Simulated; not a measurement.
# Where V_N puts its levels in the gap of AlN (F-43m), part 2 of 2

Wanted: the transition levels of a vacancy in AlN (F-43m), from a cell of 54 host atoms with 1 N taken out.

Place-levels on r2SCAN runs: charge-transition levels and formation energies with image-charge correction and potential alignment at the atomic sites.

So far. Step 3 (Placing the levels, r2SCAN): Under r2SCAN the gap is 3.93 eV, (+3/+2) -0.21 (outside the gap), (+2/+1) 0.39, (+1/0) 3.60, (0/−1) 4.34 (outside the gap) eV.

**5. place-levels, PBEsol**

Level of this step: place-levels on PBEsol runs: charge-transition levels and formation energies with image-charge correction and potential alignment at the atomic sites.

PBEsol on the same structure is run to see how far the result rests on the functional, though not on the errors that semilocal functionals share.

qm1.pbesol/input.yaml

```yaml
crystal:
  checkpoint: "../qm1.relax.run"
  host: checkpoint
total_charge: -1
basis:
  ecutwfc: 420
  xc_grid: 2
hamiltonian:
  xc: pbesol
kpoints:
  mp_grid: { grid: [2, 2, 2], shift: [0.5, 0.5, 0.5] }
scf:
  occupations: { method: fermi_dirac, width: 0.01 }
  max_iter: 60
output:
  forces: true
  eigenvalues: true
  charged_corrections:
    epsilon: 4.64
    static_epsilon: 8.52
    defect_position: [0.416667, 0.416667, 0.416667]
  eigenstates: { localisation: true }
  populations: true
  band_densities: [{ bands: [v1, v1] }, { bands: [c1, c1] }]
  write_density: true
  write_potential: true
  volumetric_format: npy
  elf: true
checkpoint:
  write: "../qm1.pbesol.run"
  compress: false
  write_wavefunctions: false
  write_every: 100000
```

Wall time 32 s (4 threads of Arm Neoverse V1, shared host); peak memory 1.8 GiB.

levels.pbesol.yaml

```yaml
host:
  run: host.pbesol.run
  levels_from: { run: edges.pbesol.run }
states: [qm1.pbesol.run, q0_M1.pbesol.run, qp1.pbesol.run, qp2_M1.pbesol.run, qp3.pbesol.run]
geometry_from:
  qm1.pbesol.run: qm1.relax.run
  q0_M1.pbesol.run: q0_M1.relax.run
  qp1.pbesol.run: qp1.relax.run
  qp2_M1.pbesol.run: qp2_M1.relax.run
  qp3.pbesol.run: qp3.relax.run
  host.pbesol.run: host.relax.run
chemical_potentials:
  "N":
    energy: -378.471758
    dataset: "<sha256 of the dataset>"
```

Started as:

```
dft place-levels levels.pbesol.yaml -- --threads 4 --pin off --max-ram 7536MiB
```

Numbers of over 12 decimals in the logs are rounded to 6 here.

Log:

```text
(+3/+2) 0.307 eV beneath the valence edge, in the valence band
(+2/+1) 0.062 eV above the valence edge, 3.118 eV under the conduction edge
(+1/0) 3.271 eV above the valence edge, in the conduction band
(0/-1) 3.581 eV above the valence edge (+3.797 eV without the band-filling correction), in the conduction band
formation energy of charge +3: +2.726 eV with the Fermi level at the valence edge
formation energy of charge +2: +2.419 eV with the Fermi level at the valence edge
formation energy of charge +1: +2.482 eV with the Fermi level at the valence edge
formation energy of charge 0: +5.753 eV with the Fermi level at the valence edge
formation energy of charge -1: +9.334 eV with the Fermi level at the valence edge
  edges by pbesol of host.levels_from (edges.pbesol.run), its mesh sampled to repeats of 33.99 Å (the valence edge +0.058 eV and the conduction edge -0.411 eV from those of the host's own run), gap 3.181 eV; the host is sampled to repeats of 18.54 Å
[... the lines on each state left out ...]
```

It took 0.36 s on 4 threads.

Under PBEsol the gap is 3.18 eV, (+3/+2) -0.31 (outside the gap), (+2/+1) 0.06, (+1/0) 3.27 (outside the gap), (0/−1) 3.58 (outside the gap) (with band filling) eV.

**6. What a wrong or other choice does**

A choice is tested by changing it alone.

levels.try1.yaml is levels.point.yaml with these lines changed:

```diff
-epsilon: 4.64
-static_epsilon: 8.52
+epsilon: 6.17
+static_epsilon: 11.33
```

Started as:

```
dft place-levels levels.try1.yaml -- --threads 4 --pin off --max-ram 7536MiB
```

Log:

```text
(+3/+2) 0.034 eV above the valence edge, 3.892 eV under the conduction edge
(+2/+1) 0.537 eV above the valence edge, 3.389 eV under the conduction edge
(+1/0) 3.646 eV above the valence edge, 0.281 eV under the conduction edge
(0/-1) 4.294 eV above the valence edge, in the conduction band
formation energy of charge +3: +2.112 eV with the Fermi level at the valence edge
formation energy of charge +2: +2.145 eV with the Fermi level at the valence edge
formation energy of charge +1: +2.683 eV with the Fermi level at the valence edge
formation energy of charge 0: +6.328 eV with the Fermi level at the valence edge
formation energy of charge -1: +10.622 eV with the Fermi level at the valence edge
vertical -1 to 0: no energy, since no alignment is typed
vertical +1 to 0: no energy, since no alignment is typed
vertical +2 to 0: no energy, since no alignment is typed
vertical +3 to 0: no energy, since no alignment is typed
  edges by r2scan, gap 3.926 eV; the host is sampled to repeats of 18.54 Å
[... the lines on each state left out ...]
```

Wall time 0.62 s (4 threads of Arm Neoverse V1, shared host).

The change: dielectric constants a third too high.

Levels in eV above the valence top; the changed ones are not the defect's:

|  | gap (eV) | (+3/+2) | (+2/+1) | (+1/0) | (0/−1) |
| --- | --- | --- | --- | --- | --- |
| changed | 3.93 | 0.03 | 0.54 | 3.65 | 4.29 |
| as set up | 3.93 | -0.21 | 0.39 | 3.60 | 4.34 |

The largest shift is 0.24 eV.

**7. Cost and result**

Levels between neighbouring charges, in eV above each run's own valence top:

```
                                                 gap (eV)  (+3/+2)  (+2/+1)  (+1/0)  (0/−1)  CPU time a state at this stage (restarts are quicker than cold starts)
                     r2SCAN, 2×2×2 shifted mesh      3.93    -0.21     0.39    3.60    4.34                                                                 4.9 min
PBEsol on r2SCAN structures, 2×2×2 shifted mesh      3.18    -0.31     0.06    3.27    3.58                                                                 2.9 min
```

**8. What came out**

* gap of the host: 3.93 eV (r2SCAN)
* level (plus 3/plus 2): 0.21 eV below the valence top
* level (plus 2/plus 1): 0.39 eV above the valence top
* level (plus 1/0): 3.60 eV above the valence top
* level (0/minus 1): 4.34 eV above the valence top, past the conduction bottom
* lowest of the charges placed, just above the valence top (0.02 eV): +2
* lowest of the charges placed, just below the conduction bottom (0.02 eV): 0
* lowest formation energy at mid-gap of the charges run, Al-rich: 1.49 eV
* lowest formation energy at mid-gap of the charges run, N-rich: 4.69 eV

Of the charges placed (−1, 0, +1, +2 and +3), the lowest changes at 0.39 eV (+2/+1) and 3.60 eV (+1/0) above the valence top, in a gap of 3.93 eV. (+2/+1) lies nearer to a band edge than the share of the finite-size correction in it (0.64 eV), and that correction holds for a localised charge alone. States placed: +3 at 0 μB; +2 at 1 μB; +1 at 0 μB; 0 at 1 μB; −1 at 0 μB. Other spin states or structures, where not listed, weren't placed. Corrections reach 1.9 eV, so the cell is small for these charges and their levels are rough. Going from one point at (¼, ¼, ¼) to a 2×2×2 shifted mesh moves the levels that carry no band-filling term by up to 0.29 eV and formation energies against the elements by up to 0.57 eV. The program doubts the alignment of potentials for at least one state, a sign that the cell is small. Limits: r2SCAN makes the gap too small and tends to spread out bound carriers; where a gas molecule sets a chemical potential or the host's formation energy, its binding is uncorrected; force components of up to 0.25 eV/Å remain in a run at the final settings.

[Logs are printed without paths, hosts, clocks, repeated set-up lines and the standing remarks that a program may print on its own settings, such as how far it seeks lower states.]

[Hosts, paths, dates, database ids (printed as entryN), source tags and the programs' standing remarks are cut or masked in the printed files.]

[Where a table of states has a column of steps, it counts the stored structures, which are thinned; the runs took as many ionic steps or more.]

[A defect's name tells the site on which it was built; relaxed atoms can leave that site.]

[For some hosts the program warned that the k-mesh of the response run may be too coarse for force constants and the static dielectric constant; such warnings are not shown here.]
